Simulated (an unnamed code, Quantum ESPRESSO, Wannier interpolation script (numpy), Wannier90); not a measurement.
# CoPd: anisotropy of the anomalous Hall effect, part 2 of 2

Aim: see how the Hall vector of CoPd follows the direction of the moments.

unnamed code; PBEsol, plane waves, spinors with spin–orbit coupling; Wannier interpolation.

So far. Step 4 (Berry-phase sums): On the meshes from coarse to fine the spin Hall component z:xy at 100 K reads 318, 339 and 337 (hbar/e) S/cm. The last step changes it by under 1 %, so at the Fermi energy the sum has settled for this model. Step 5 (The state with spin–orbit coupling, the unnamed code): The run ends ferromagnetic, in the typed pattern.

## Step 6: The Wannier set

Level of this step: PBEsol plane-wave DFT on spinors with spin-orbit coupling, norm-conserving fully relativistic potentials; Wannier functions (unnamed code).

The Wannier step is made anew for this run.

Trial orbitals: Co 4s, Co 4p, Co 3d, Pd 5s, Pd 5p and Pd 4d (36 spinor functions). The windows are counted from the Fermi energy of the run before: outer to 43.9 eV above it, frozen to 3.0 eV.

The input, input.yaml:

```yaml
crystal:
  lattice:
    - [1.3459330638, 0.7770748167, 4.2939193827]
    - [-1.3459330638, 0.7770748167, 4.2939193827]
    - [0.0, -1.5541496334, 4.2939193827]
  atoms:
    - { symbol: Co, position: [0.0, 0.0, 0.0], spin: 2.0, spin_axis: [1.0, 0.0, 0.0] }
    - { symbol: Pd, position: [0.5, 0.5, 0.5] }
kpoints:
  mp_grid: { grid: [9, 9, 9] }
scf:
  occupations: { method: fermi_dirac, width: 0.05 }
  n_extra_bands: 19
  max_iter: 120
  lower_state_search: "off"
hamiltonian:
  xc: pbesol
  pseudopotentials: { kind: nc_fr }
magnetization:
  noncollinear: true
  spin_orbit: true
basis:
  ecutwfc: 1040.0
checkpoint:
  read: ck
  post_process_only: true
output:
  wannier:
    kmesh: [6, 6, 6]
    projections:
      - { species: Co, l: s, shell: 4 }
      - { species: Co, l: p, shell: 4 }
      - { species: Co, l: d, shell: 3 }
      - { species: Pd, l: s, shell: 5 }
      - { species: Pd, l: p, shell: 5 }
      - { species: Pd, l: d, shell: 4 }
    seedname: w
    disentanglement:
      window: [10.3, 62.53]
      frozen_window: [10.3, 21.59]
      conv_tol: 1.0e-07
      mix: 0.5
    minimise: true
    stability_check: false
    conv_tol: 1.0e-05
    max_iter: 1500
    write_tb: true
    ahc: { kmesh: [24, 24, 24], sigma_tolerance_s_per_cm: 25.0 }
```

Started as:

```bash
$ dft run input.yaml --threads 4 --pin off --max-ram 9216MiB --backend cpu --events-out ev --progress --plain --runs-dir out
```

Numbers of over 12 decimals in the logs are rounded to 6 here.

The program printed:

```text
Warning: basis.ecutwfc = 1040 eV is below the records' recommended 1306.14654 eV, and the density's cutoff is lower with it unless basis.ecutrho_ratio is high enough to keep the records' density cutoff: compare with a run at a higher cutoff
[...]
Error: <dir> MLWF gauge products (tight-binding model / AHC scan) refused: spread minimisation did not converge (1500 line searches; its last line searches changed the spread by 5.4e-5 Å² at most; in the .spreads.toml file omega_d_ang2 is 1.280e-2 of an omega_total_ang2 of 3.013e1) — output.wannier.max_iter raises the budget of line searches: a rerun under a larger one that converges, or whose omega_d_ang2 + omega_od [...]
[key lines of the parts left out:]
Magnetization: |M| = 2.1098 μB,  M = (+2.1098, +0.0000, -0.0000) μB
Free energy (F): -7827.207055 eV
Fermi energy:    18.593450 eV
```

It took 2.6 min on 4 threads of Intel Xeon Platinum 8488C (Sapphire Rapids), shared host; peak memory 2.8 GiB.

The run ended with an error.

The program's message: “Error: <dir> MLWF gauge products (tight-binding model / AHC scan) refused: spread minimisation did not converge (1500 line searches; its last line searches changed the spread by 5.4e-5 Å² at most; in …”

The step ended without the program's own results. The overlaps were written before that, so the next step builds its model from them.

## Step 7: Interpolation on dense meshes

The script again builds its own model from the overlaps and sums it.

The input, berry.in:

```
seed = w
model = projections
fermi_energy = 18.59345
temperature = 100
threads = 4
electrons = 19
moments = 1.846 -0.000 0.000  0.246 0.000 0.000
meshes = 24 24 24  48 48 48  66 66 66
reduce_mesh = true
outer_window = 10.3 60.67
frozen_window = 10.3 21.59
subspace_iterations = 15
spread_steps = 150
start = atomic
l_leaves_out = 2 5  # p shells of the metals
broadening = 0.1
plane = -0.0 -0.5 -0.5  0 1 0  0 0 1
plane_points = 61
node_window = 0.2
node_mesh = 14
tight_binding_limit = true
bands_file = bands.tsv
path = 0 0 0  0.5 0.5 0.5  0.81149967 0.18850033 0.5  0.5 -0.18850033 0.18850033  0.5 0 -0  0 0 0
check_window = 1.5
```

Started as:

```bash
$ python berry.py berry.in
```

The program printed:

```text
Wannier interpolation of Berry-phase quantities

 bands 86, functions 36, k-points 216 (6 6 6), neighbours 8
 states in the outer window: 58 to 69; frozen: 20 to 24
 subspace: Omega_I = 24.4274 A^2 after 15 iterations; least singular value of the projections 3.66e-02; spread descent 62 steps; share on the trial orbitals 0.9924
 total spread 39.6655 A^2
   n      centre (A)                     spread (A^2)
   1    0.0000    0.0000    0.0000     1.4161
   2    0.0000    0.0000    0.0000     1.4161
   3    0.0000    0.0000    0.0000     1.7906
   4    0.0000    0.0000    0.0000     1.7906
   5    0.0000    0.0000    0.0000     1.6546
   6    0.0000    0.0000    0.0000     1.6546
[...]
sums are averaged over 4 operations of the point group (0 with time reversal)
 Fermi level of the model for 19 electrons at 100 K: 18.5584 eV (-35 meV from the typed one)

 bands on the path within 1.5 eV of the Fermi level: miss against the run's own, r.m.s. 3.4 meV, largest 39 meV (1100 levels)
 model ready after 57 s

 anomalous Hall conductivity at the Fermi level (S/cm)
   mesh            T = 0: yz          zx          xy    |  T: yz          zx          xy       seconds   points summed
   24   24   24       -763.8         0.0         0.0  |      -763.1         0.0         0.0      10.9     13824
   48   48   48      -1068.1         0.0         0.0  |      -861.9         0.0         0.0      24.4     32400
   66   66   66       -819.9         0.0         0.0  |      -803.1         0.0         0.0      64.5     79056
 mesh 24 24 24: spin Hall z:xy x:yz y:zx     762.3      84.1     738.6; orbital    1343.9    2208.5    1968.0; Nernst   0.075   0.000   0.000
 mesh 48 48 48: spin Hall z:xy x:yz y:zx     923.0     144.5     980.4; orbital    1350.0    2210.3    1927.7; Nernst  -0.001   0.000   0.000
 mesh 66 66 66: spin Hall z:xy x:yz y:zx     888.9     108.9     942.2; orbital    1328.8    2236.1    1936.7; Nernst  -0.560   0.000   0.000
 without the off-diagonal position elements, mesh 48 48 48, at T:      -857.8         0.0         0.0
 largest part removed by the averaging on the shifted mesh 24 24 24 (noise of model and mesh): ahc 71, shc 184, ohc 52

 at the Fermi level, T = 100 K: states below 19.002, density of states 2.228 /eV a cell
 anomalous Nernst conductivity yz zx xy (A/(m K)):    -0.560     0.000     0.000
 plasma energies xx yy zz (eV):    6.858    7.016    5.700
 spin moment of the model (muB):    2.180    0.000    0.000
 orbital moment about the atoms (muB):   0.1478   0.0000   0.0000
 spin Hall conductivity ((hbar/e) S/cm); rows current, columns field
   x       -88.0        0.0        0.0
             0.0      176.2      108.9
             0.0      -82.7        9.0
   y         0.0     -147.3    -1471.5
           -92.0        0.0        0.0
           942.2        0.0        0.0
   z         0.0      888.9       19.3
          -962.3        0.0        0.0
             3.0        0.0        0.0
 orbital (atom-centred) Hall conductivity ((hbar/e) S/cm); rows current, columns field
   x      -198.9        0.0        0.0
             0.0      214.9     2236.1
             0.0    -1876.4       10.1
   y         0.0      172.8    -2251.9
           188.8        0.0        0.0
          1936.7        0.0        0.0
   z         0.0     1328.8       16.7
         -1377.4        0.0        0.0
             3.2        0.0        0.0
[...]
curvature map on 61 x 61 points: largest |Omega| x y z (A^2)       54.2      130.0       75.5

 touching points of neighbouring bands within 0.2 eV: 37 found (21 s; the search isn't exhaustive)
    k (fractional)              lower band  E-EF (eV)  Chern number
  -0.4192  -0.4192   0.3671       21      -0.066 line or unresolved
  -0.1985  -0.1985  -0.0629       20      -0.181 line or unresolved
   0.2289   0.2289   0.0767       20      -0.163 line or unresolved
   0.4079  -0.3914  -0.3513       21      -0.006 line or unresolved
  -0.3914   0.4079  -0.3513       21      -0.006 line or unresolved
   0.0103   0.0103   0.0867       20      -0.167 line or unresolved
   0.0645  -0.4560   0.0436       18      -0.053 line or unresolved
  -0.4560   0.0645   0.0436       18      -0.053 line or unresolved
   0.4560  -0.0645  -0.0436       18      -0.053 line or unresolved
  -0.0645   0.4560  -0.0436       18      -0.053 line or unresolved
  -0.4847   0.0087   0.4868       17       0.146       -1
   0.0087  -0.4847   0.4868       17       0.146       +1
   0.0476  -0.0476   0.0000       20      -0.165       +1
  -0.0476   0.0476   0.0000       20      -0.165       -1
   0.3795  -0.3344   0.4269       20       0.022 line or unresolved
  -0.3344   0.3795   0.4269       20       0.022 line or unresolved
   0.2944   0.2944   0.0938       20      -0.053 line or unresolved
   0.3914  -0.4079   0.3513       21      -0.006 line or unresolved
  -0.4079   0.3914   0.3513       21      -0.006 line or unresolved
  -0.4853   0.4853   0.0000       17       0.155       -1
  -0.0584  -0.0584  -0.1223       20      -0.181 line or unresolved
  -0.3134   0.4113   0.3909       20       0.152 line or unresolved
   0.4113  -0.3134   0.3909       20       0.152 line or unresolved
  -0.0337  -0.0337  -0.0384       21       0.199 line or unresolved
   0.0188   0.0188  -0.0632       20      -0.166 line or unresolved
   0.2878  -0.1980   0.2891       17      -0.090 line or unresolved
  -0.1980   0.2878   0.2891       17      -0.090 line or unresolved
  -0.4142  -0.4142   0.2341       18      -0.187 line or unresolved
  -0.2878   0.1980  -0.2891       17      -0.090 line or unresolved
   0.1980  -0.2878  -0.2891       17      -0.090 line or unresolved
   0.3893   0.3893   0.1855       21       0.153 line or unresolved
   0.0774   0.0774   0.0909       21      -0.001 line or unresolved
  -0.2542  -0.2542  -0.0857       20      -0.135 line or unresolved
  -0.0395   0.1330   0.4273       18      -0.148 line or unresolved
   0.1330  -0.0395   0.4273       18      -0.148 line or unresolved
  -0.1330   0.0395  -0.4273       18      -0.148 line or unresolved
   0.0395  -0.1330  -0.4273       18      -0.148 line or unresolved

 done after 206 s
```

The job ended after 3.4 min (4 threads; peak memory 0.98 GiB).

Counting electrons on the dense mesh moves the Fermi energy by -35 meV from the typed one; the mesh and smearing of the self-consistent run and the miss of the model all enter. All sums of the script use the moved value.

The model follows the run's bands within 1.5 eV of the Fermi energy to 3.4 meV r.m.s. and 39 meV at worst, inside the 50 and 400 meV that were set as limits.

On the meshes from coarse to fine the Hall conductivity along the spin axis at 100 K reads -763, -862 and -803 S/cm. The last step changes it by about 7 %.

On the meshes from coarse to fine the spin Hall component x:yz at 100 K reads 84, 144 and 109 (hbar/e) S/cm. The last step changes it by about 33 %, so the sum is not converged.

T = 100 K, mesh [66, 66, 66]. Table of anomalous Hall conductivity, yz by shift of the Fermi energy, zero at the neutral filling:

shift of the Fermi energy (eV), anomalous Hall conductivity, yz (S/cm) and a bar from the least value:
```
    -1.50         94 ####################
    -1.35        234 ######################
    -1.20       -904 ###########
    -1.05      -2096 
    -0.95      -1429 ######
    -0.80      -1128 #########
    -0.65       -860 ###########
    -0.50       -544 ##############
    -0.35       -620 ##############
    -0.20       -864 ###########
    -0.05       -705 #############
     0.00       -803 ############
     0.05       -677 #############
     0.20       -406 ################
     0.35       -177 ##################
     0.50        957 ############################
     0.65       1148 ##############################
     0.80        868 ###########################
     0.95        358 #######################
     1.05        178 #####################
     1.20         98 ####################
     1.35         78 ####################
     1.50         75 ####################
```

T = 100 K, mesh [66, 66, 66]. Table of spin Hall conductivity, x:yz by shift of the Fermi energy, zero at the neutral filling:

shift of the Fermi energy (eV), spin Hall conductivity, x:yz ((hbar/e) S/cm) and a bar:
```
    -1.50        317 ########
    -1.35        507 ##############
    -1.20        853 ########################
    -1.05        800 #######################
    -0.95       1030 ##############################
    -0.80        468 ############
    -0.65        132 ##
    -0.50        200 ####
    -0.35        229 #####
    -0.20         79 
    -0.05        185 ###
     0.00        109 #
     0.05        182 ###
     0.20        386 ##########
     0.35        449 ############
     0.50        817 #######################
     0.65        730 #####################
     0.80        466 ############
     0.95        316 #######
     1.05        197 ####
     1.20        139 ##
     1.35        110 #
     1.50         85
```

## Step 8: Side by side

```
                          run  Hall conductivity along the spin axis (S/cm)  miss along the path near the Fermi energy, r.m.s. (eV)  Hall vector (S/cm)
spin along (0.00, 0.00, 1.00)                                          -139                                                 0.00338        (0, 0, -139)
spin along (1.00, 0.00, 0.00)                                          -803                                                 0.00342        (-803, 0, 0)
```

## Step 9: Results

| Quantity | Value |
| --- | --- |
| Hall conductivity along the spin axis, spin along (0.00, 0.00, 1.00) | -139 S/cm, in doubt |
| Hall conductivity along the spin axis, spin along (1.00, 0.00, 0.00) | -803 S/cm |

In words: The part along the spin axis is -139 and -803 S/cm for the axes in turn, a spread of 83 % of the largest, against a last mesh step of up to 59 S/cm. In doubt for spin along (0.00, 0.00, 1.00): the Hall value (not converged in the mesh; on the coarsest mesh the averaging over the point group removed a part that isn't small against it). In doubt for spin along (1.00, 0.00, 0.00): the spin Hall value (not converged in the mesh; on the coarsest mesh the averaging over the point group removed a part that isn't small against it). Some of the Wannier steps also ran the program's own minimisation, which isn't used in the sums. The free energy is lowest for spin along (0.00, 0.00, 1.00), by 0.25 meV a cell; on these meshes that difference is a rough guide at best. Only the intrinsic part is computed; wherever there are carriers, scattering adds side-jump and skew parts of either sign. The typed magnetic state was kept; it was not shown to be the lowest, and a real sample may order otherwise. The cell comes from a database of computed structures and need not be a phase that has been made.

[Logs and program files are shortened in this print: banners, set-up blocks, solver, clock and traceback lines can be left out without a mark of their own.]

[Logs are printed without paths, hosts, clocks, repeated set-up lines and the standing remarks that a program may print on its own settings, such as how far it seeks lower states.]

[Hosts, paths, dates, database ids (printed as entryN), source tags and the programs' standing remarks are cut or masked in the printed files.]

[Where a cell is said to come from a database of computed structures, the database is the Materials Project.]

[Lattice constants of own cells that a recipe calls measured were typed without a cited source.]

[This study's Quantum ESPRESSO runs used version 7.5.]
